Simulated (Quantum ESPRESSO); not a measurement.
# PtSe2: valence-band photoemission, part 8 of 16

Aim: the valence spectrum of PtSe2 from He I to hard X-rays, and which orbitals make each feature.

From the literature, measured:
- Band energy, bulk type-II Dirac point on Gamma-A at kz = 0.37 c*, against Fermi level: -1.48 eV (ARPES; single crystal cleaved in situ; 20 K). “Experimental evidence of type-II Dirac fermions in PtSe2”, 2017, arxiv:1703.04242.

Quantum ESPRESSO 7.5; DFT, PBE, plane waves, ultrasoft GBRV pseudopotentials, scalar-relativistic (the session's first sound run).

So far. Step 5 (The base run: bands): Of the bands kept, 3 cross the Fermi level on this path. Step 6 (With spin–orbit coupling: self-consistent run): The run ends at a pressure of 7.50 GPa, with forces up to 0.58 eV/Å.

The database entry behind the starting cell has ideal inner coordinates that were not refined, so it need not match the best structure at ambient conditions.

## 9. With spin–orbit coupling: bands

Level of this step: DFT, PBE, plane waves, norm-conserving PseudoDojo pseudopotentials, with spin-orbit coupling (Quantum ESPRESSO).

Input file bands.in:

```
&control
  calculation = 'bands'
  prefix = 'pes'
  outdir = './tmp'
  pseudo_dir = './pp'
  verbosity = 'high'
/
&system
  ibrav = 0
  nat = 3
  ntyp = 2
  ecutwfc = 86.0
  ecutrho = 344.0
  occupations = 'smearing'
  nbnd = 70
  smearing = 'fd'
  degauss = 0.00147
  noncolin = .true.
  lspinorb = .true.
/
&electrons
  conv_thr = 1.8e-08
  mixing_beta = 0.5
  electron_maxstep = 120
  diago_full_acc = .true.
/
ATOMIC_SPECIES
Pt 195.0840 Pt.upf
Se 78.9710 Se.upf
CELL_PARAMETERS angstrom
 3.724000000 0.000000000 0.000000000
 -1.862000000 3.225078604 0.000000000
 0.000000000 0.000000000 5.062000000
ATOMIC_POSITIONS crystal
Pt 0.000000000 0.000000000 0.000000000
Se 0.666666667 0.333333333 0.750000000
Se 0.333333333 0.666666667 0.250000000
K_POINTS crystal
93
 0.00000000 0.00000000 0.00000000 1
 0.05000000 0.00000000 0.00000000 1
 0.10000000 0.00000000 0.00000000 1
 0.15000000 0.00000000 0.00000000 1
 0.20000000 0.00000000 0.00000000 1
 0.25000000 0.00000000 0.00000000 1
 ! [... 85 more points ...]
 0.33333300 0.33333300 0.05000000 1
 0.33333300 0.33333300 0.00000000 1
```

Started as:

```bash
$ OMP_NUM_THREADS=1 mpirun -n 4 pw.x -nk 4 -in bands.in > bands.out
```

Output:

```text
[banner, memory and clock lines left out]
Program PWSCF v.7.5 starts

          URL

     Atomic positions and unit cell read from directory:
     ./tmp/pes.save/

     Message from routine setup:
     using ibrav=0 with symmetry is DISCOURAGED, use correct ibrav instead

     G-vector sticks info

     bravais-lattice index     =            0
     lattice parameter (alat)  =       7.0373  a.u.
     unit-cell volume          =     410.2690 (a.u.)^3
     number of atoms/cell      =            3
     number of atomic types    =            2
     number of electrons       =        50.00
     number of Kohn-Sham states=           70
     kinetic-energy cutoff     =      86.0000  Ry
     charge density cutoff     =     344.0000  Ry
     Exchange-correlation= PBE
                           (   1   4   3   4   0   0   0)
     Non magnetic calculation with spin-orbit

     celldm(1)=   7.037340  celldm(2)=   0.000000  celldm(3)=   0.000000
     celldm(4)=   0.000000  celldm(5)=   0.000000  celldm(6)=   0.000000

     crystal axes: (cart. coord. in units of alat)
               a(1) = (   1.000000   0.000000   0.000000 )
               a(2) = (  -0.500000   0.866025   0.000000 )
               a(3) = (   0.000000   0.000000   1.359291 )

     reciprocal axes: (cart. coord. in units 2 pi/alat)
               b(1) = (  1.000000  0.577350 -0.000000 )
               b(2) = (  0.000000  1.154701  0.000000 )
               b(3) = (  0.000000 -0.000000  0.735678 )

     PseudoPot. # 1 for Pt read from file:
     ./pp/Pt.upf
     Pseudo is Norm-conserving + core correction, Zval = 18.0
     Generated using ONCVPSP code by D. R. Hamann
     Using radial grid of 1374 points, 14 beta functions with:
                l(1) =   0
                l(2) =   0
                l(3) =   1
[...]
PseudoPot. # 2 for Se read from file:
     ./pp/Se.upf
     Pseudo is Norm-conserving + core correction, Zval = 16.0
     Generated using ONCVPSP code by D. R. Hamann
     Using radial grid of 1214 points, 10 beta functions with:
[...]
l(9) =   2
               l(10) =   2

     atomic species   valence    mass     pseudopotential
     Pt               18.00   195.08400     Pt( 1.00)
     Se               16.00    78.97100     Se( 1.00)

     12 Sym. Ops., with inversion, found

                                    s                        frac. trans.

      isym =  1     identity

 cryst.   s( 1) = (     1          0          0      )
                  (     0          1          0      )
                  (     0          0          1      )

 cart.    s( 1) = (  1.0000000 -0.0000000  0.0000000 )
                  (  0.0000000  1.0000000  0.0000000 )
[...]
isym =  2     180 deg rotation - cart. axis [1,0,0]

 cryst.   s( 2) = (     1          0          0      )
[...]
cryst.   s( 9) = (     0         -1          0      )
[...]
cart.    s( 9) = (  0.5000000  0.8660254  0.0000000 )
[...]
isym = 10     inv. 120 deg rotation - cryst. axis [0,0,-1]

 cryst.   s(10) = (     1          1          0      )
[...]
cart.    s(10) = (  0.5000000 -0.8660254  0.0000000 )
[...]
isym = 11     inv. 180 deg rotation - cryst. axis [0,1,0]

 cryst.   s(11) = (     1          1          0      )
[...]
cart.    s(11) = (  0.5000000  0.8660254  0.0000000 )
[...]
isym = 12     inv. 180 deg rotation - cryst. axis [1,1,0]

 cryst.   s(12) = (     0         -1          0      )
[...]
cart.    s(12) = (  0.5000000 -0.8660254  0.0000000 )
                  ( -0.8660254 -0.5000000  0.0000000 )
                  (  0.0000000  0.0000000  1.0000000 )

   Cartesian axes

     site n.     atom                  positions (alat units)
         1        Pt     tau(   1) = (   0.0000000   0.0000000   0.0000000  )
         2        Se     tau(   2) = (   0.5000000   0.2886751   1.0194683  )
         3        Se     tau(   3) = (  -0.0000000   0.5773503   0.3398228  )

   Crystallographic axes

     site n.     atom                  positions (cryst. coord.)
         1        Pt     tau(   1) = (  0.0000000  0.0000000  0.0000000  )
         2        Se     tau(   2) = (  0.6666667  0.3333333  0.7500000  )
         3        Se     tau(   3) = (  0.3333333  0.6666667  0.2500000  )

     number of k points=    93  Fermi-Dirac smearing, width (Ry)=  0.0015
                       cart. coord. in units 2pi/alat
        k(    1) = (   0.0000000   0.0000000   0.0000000), wk =   0.0107527
        k(    2) = (   0.0500000   0.0288675   0.0000000), wk =   0.0107527
        k(    3) = (   0.1000000   0.0577350   0.0000000), wk =   0.0107527
[...]
cryst. coord.
[...]
k(   92) = (   0.3333330   0.3333330   0.0500000), wk =   0.0107527
        k(   93) = (   0.3333330   0.3333330   0.0000000), wk =   0.0107527

     Dense  grid:    44151 G-vectors     FFT dimensions: (  45,  45,  60)

     Dynamical RAM for                 wfc:      11.80 MB

     Dynamical RAM for     wfc (w. buffer):      11.80 MB

     Dynamical RAM for           str. fact:       1.35 MB

     Dynamical RAM for           local pot:       0.00 MB

     Dynamical RAM for          nlocal pot:      10.96 MB

     Dynamical RAM for                qrad:      20.84 MB

     Dynamical RAM for          rho,v,vnew:      19.21 MB

     Dynamical RAM for           G-vectors:       2.86 MB

     Dynamical RAM for          h,s,v(r/c):       0.90 MB

     Dynamical RAM for          <psi|beta>:       0.28 MB

     Dynamical RAM for                 psi:      23.61 MB

     Dynamical RAM for                hpsi:      23.61 MB

     Dynamical RAM for      wfcinit/wfcrot:      17.82 MB

     The potential is recalculated from file :
     ./tmp/pes.save/charge-density

     Starting wfcs are   56 randomized atomic wfcs +   14 random wfcs

     Band Structure Calculation
     Davidson diagonalization with overlap

     Computing kpt #:     1  of    24 on this pool

     Computing kpt #:     2  of    24 on this pool

     Computing kpt #:     3  of    24 on this pool

[...]
Computing kpt #:    19  of    24 on this pool

     Computing kpt #:    20  of    24 on this pool
```

Run time: 4.1 min. Hardware: 4 MPI ranks of Arm Neoverse V2, shared host.

The run was cut off at its time limit.

## 10. Another volume: self-consistent run

This step: DFT, PBE, plane waves, ultrasoft GBRV pseudopotentials, scalar-relativistic (Quantum ESPRESSO 7.5).

A changed volume shows how band widths and levels follow the bond length.

The cell differs from the one that the last finished run ended in (a 3.724 → 3.773 Å, b 3.724 → 3.773 Å, c 5.062 → 5.129 Å).

Input file scf.in:

```
&control
  calculation = 'scf'
  prefix = 'pes'
  outdir = './tmp'
  pseudo_dir = './pp'
  tprnfor = .true.
  tstress = .true.
/
&system
  ibrav = 0
  nat = 3
  ntyp = 2
  ecutwfc = 40.0
  ecutrho = 200.0
  occupations = 'smearing'
  nbnd = 24
  smearing = 'fd'
  degauss = 0.00147
/
&electrons
  conv_thr = 1.8e-08
  mixing_beta = 0.5
  electron_maxstep = 120
/
ATOMIC_SPECIES
Pt 195.0840 pt_pbe_v1.4.uspp.F.UPF
Se 78.9710 se_pbe_v1.uspp.F.UPF
CELL_PARAMETERS angstrom
 3.773005620 0.000000000 0.000000000
 -1.886502810 3.267518715 0.000000000
 0.000000000 0.000000000 5.128612902
ATOMIC_POSITIONS crystal
Pt 0.000000000 0.000000000 0.000000000
Se 0.666666667 0.333333333 0.750000000
Se 0.333333333 0.666666667 0.250000000
K_POINTS automatic
12 12 6 0 0 0
```

Started as:

```bash
$ OMP_NUM_THREADS=1 mpirun -n 4 pw.x -nk 4 -in scf.in > scf.out
```

Output:

```text
[banner, memory and clock lines left out]
Program PWSCF v.7.5 starts

          URL

     Message from routine setup:
     using ibrav=0 with symmetry is DISCOURAGED, use correct ibrav instead

     G-vector sticks info

     bravais-lattice index     =            0
     lattice parameter (alat)  =       7.1299  a.u.
     unit-cell volume          =     426.6798 (a.u.)^3
     number of atoms/cell      =            3
     number of atomic types    =            2
     number of electrons       =        28.00
     number of Kohn-Sham states=           24
     kinetic-energy cutoff     =      40.0000  Ry
     charge density cutoff     =     200.0000  Ry
     scf convergence threshold =      1.8E-08
     mixing beta               =       0.5000
     number of iterations used =            8  plain     mixing
     Exchange-correlation= SLA  PW   PBE  PBE
                           (   1   4   3   4   0   0   0)

     celldm(1)=   7.129947  celldm(2)=   0.000000  celldm(3)=   0.000000
     celldm(4)=   0.000000  celldm(5)=   0.000000  celldm(6)=   0.000000

     crystal axes: (cart. coord. in units of alat)
               a(1) = (   1.000000   0.000000   0.000000 )
               a(2) = (  -0.500000   0.866025   0.000000 )
               a(3) = (   0.000000   0.000000   1.359291 )

     reciprocal axes: (cart. coord. in units 2 pi/alat)
               b(1) = (  1.000000  0.577350 -0.000000 )
               b(2) = (  0.000000  1.154701  0.000000 )
               b(3) = (  0.000000 -0.000000  0.735678 )

     PseudoPot. # 1 for Pt read from file:
     ./pp/pt_pbe_v1.4.uspp.F.UPF
     Pseudo is Ultrasoft + core correction, Zval = 16.0
     Generated by new atomic code, or converted to UPF format
     Using radial grid of  985 points,  6 beta functions with:
                l(1) =   0
                l(2) =   0
                l(3) =   1
                l(4) =   1
                l(5) =   2
                l(6) =   2
     Q(r) pseudized with  8 coefficients,  rinner =    1.300   1.300   1.300
                                                       1.300   1.300

     PseudoPot. # 2 for Se read from file:
     ./pp/se_pbe_v1.uspp.F.UPF
     Pseudo is Ultrasoft + core correction, Zval =  6.0
     Generated by new atomic code, or converted to UPF format
     Using radial grid of  877 points,  6 beta functions with:
                l(1) =   0
                l(2) =   0
                l(3) =   1
                l(4) =   1
                l(5) =   2
                l(6) =   2
     Q(r) pseudized with  8 coefficients,  rinner =    1.300   1.300   1.300
                                                       1.300   1.300

     atomic species   valence    mass     pseudopotential
     Pt               16.00   195.08400     Pt( 1.00)
     Se                6.00    78.97100     Se( 1.00)

     12 Sym. Ops., with inversion, found

   Cartesian axes

     site n.     atom                  positions (alat units)
         1        Pt     tau(   1) = (   0.0000000   0.0000000   0.0000000  )
         2        Se     tau(   2) = (   0.5000000   0.2886751   1.0194683  )
         3        Se     tau(   3) = (  -0.0000000   0.5773503   0.3398228  )

     number of k points=   100  Fermi-Dirac smearing, width (Ry)=  0.0015

     Number of k-points >= 100: set verbosity='high' to print them.

     Dense  grid:    20341 G-vectors     FFT dimensions: (  36,  36,  45)

     Smooth grid:    14649 G-vectors     FFT dimensions: (  30,  30,  40)

     Initial potential from superposition of free atoms

     starting charge      27.4998, renormalised to      28.0000

     negative rho (up, down):  1.858E-01 0.000E+00
     Starting wfcs are   20 randomized atomic wfcs +    4 random wfcs

     per-process dynamical memory:    38.4 Mb

     Self-consistent Calculation

     iteration #  1     ecut=    40.00 Ry     beta= 0.50
     Davidson diagonalization with overlap
     ethr =  1.00E-02,  avg # of iterations =  5.5

     negative rho (up, down):  1.716E-01 0.000E+00

     total energy              =    -296.94128318 Ry
     estimated scf accuracy    <       2.14387718 Ry

     iteration #  2     ecut=    40.00 Ry     beta= 0.50
     Davidson diagonalization with overlap
     ethr =  7.66E-03,  avg # of iterations =  2.0

     negative rho (up, down):  1.754E-01 0.000E+00

     total energy              =    -297.59848504 Ry
     estimated scf accuracy    <       3.04217983 Ry

     iteration #  3     ecut=    40.00 Ry     beta= 0.50
     Davidson diagonalization with overlap
     ethr =  7.66E-03,  avg # of iterations =  1.2

     negative rho (up, down):  1.741E-01 0.000E+00

     total energy              =    -297.97601740 Ry
     estimated scf accuracy    <       0.03595287 Ry

     iteration #  4     ecut=    40.00 Ry     beta= 0.50
     Davidson diagonalization with overlap
     ethr =  1.28E-04,  avg # of iterations =  3.3

     negative rho (up, down):  1.732E-01 0.000E+00

     total energy              =    -297.98347305 Ry
     estimated scf accuracy    <       0.00304859 Ry

     iteration #  5     ecut=    40.00 Ry     beta= 0.50
     Davidson diagonalization with overlap
     ethr =  1.09E-05,  avg # of iterations =  4.3

     negative rho (up, down):  1.733E-01 0.000E+00

     total energy              =    -297.98367262 Ry
     estimated scf accuracy    <       0.00009872 Ry

     iteration #  6     ecut=    40.00 Ry     beta= 0.50
     Davidson diagonalization with overlap
     ethr =  3.53E-07,  avg # of iterations =  5.2

     negative rho (up, down):  1.734E-01 0.000E+00

     total energy              =    -297.98374638 Ry
     estimated scf accuracy    <       0.00002703 Ry

     iteration #  7     ecut=    40.00 Ry     beta= 0.50
     Davidson diagonalization with overlap
     ethr =  9.65E-08,  avg # of iterations =  1.9

     negative rho (up, down):  1.734E-01 0.000E+00

     total energy              =    -297.98375235 Ry
     estimated scf accuracy    <       0.00000359 Ry

     iteration #  8     ecut=    40.00 Ry     beta= 0.50
     Davidson diagonalization with overlap
     ethr =  1.28E-08,  avg # of iterations =  2.6

     negative rho (up, down):  1.734E-01 0.000E+00

     total energy              =    -297.98375342 Ry
     estimated scf accuracy    <       0.00000033 Ry

     iteration #  9     ecut=    40.00 Ry     beta= 0.50
     Davidson diagonalization with overlap
     ethr =  1.17E-09,  avg # of iterations =  4.0

     negative rho (up, down):  1.734E-01 0.000E+00

     total energy              =    -297.98375357 Ry
     estimated scf accuracy    <       0.00000003 Ry

     iteration # 10     ecut=    40.00 Ry     beta= 0.50
     Davidson diagonalization with overlap
     ethr =  1.01E-10,  avg # of iterations =  3.1

     negative rho (up, down):  1.734E-01 0.000E+00

     End of self-consistent calculation

     Number of k-points >= 100: set verbosity='high' to print the bands.

     the Fermi energy is    10.5687 ev

!    total energy              =    -297.98375358 Ry
     estimated scf accuracy    <          4.0E-09 Ry
     smearing contrib. (-TS)   =      -0.00008097 Ry
     internal energy E=F+TS    =    -297.98367261 Ry

     The total energy is F=E-TS. E is the sum of the following terms:
     one-electron contribution =     -93.28984379 Ry
     hartree contribution      =      61.47482832 Ry
     xc contribution           =    -116.27722400 Ry
     ewald contribution        =    -149.89143314 Ry

     convergence has been achieved in  10 iterations

     negative rho (up, down):  1.734E-01 0.000E+00

     Forces acting on atoms (cartesian axes, Ry/au):

     atom    1 type  1   force =     0.00000000   -0.00000000    0.00000000
     atom    2 type  2   force =     0.00000000    0.00000000   -0.00333665
     atom    3 type  2   force =     0.00000000    0.00000000    0.00333665

     Total force =     0.004719     Total SCF correction =     0.000070

     Computing stress (Cartesian axis) and pressure

     negative rho (up, down):  1.734E-01 0.000E+00
          total   stress  (Ry/bohr**3)                   (kbar)     P=       16.74
   0.00011636   0.00000000   0.00000000           17.12        0.00        0.00
   0.00000000   0.00011636   0.00000000            0.00       17.12        0.00
   0.00000000   0.00000000   0.00010857            0.00        0.00       15.97

     XML data file, charge density, pseudopotentials, collected wavefunctions

                                        0.00s GPU  (    1101 calls)
```

Elapsed: 18 s, on 4 MPI ranks; 71 s of CPU time.

Numbers from this step:

| Property | Result |
| --- | --- |
| free energy | -4054.2755 eV |
| Fermi energy | 10.57 eV |
| pressure | 1.674 GPa |

The run ends at a pressure of 1.67 GPa, with forces up to 0.086 eV/Å.

[end of part 8 of 16]

[Logs are printed without paths, hosts, clocks, repeated set-up lines and the standing remarks that a program may print on its own settings, such as how far it seeks lower states.]

[Hosts, paths, dates, database ids (printed as entryN), source tags and the programs' standing remarks are cut or masked in the printed files.]

[Maps of the electrostatic potential energy from the unnamed code leave out the sawtooth potential of an applied field or a dipole correction, so their vacuum need not be flat; work functions include it.]

[Peak lists hold at most the 14 tallest peaks of each spectrum; further lines can be left out.]
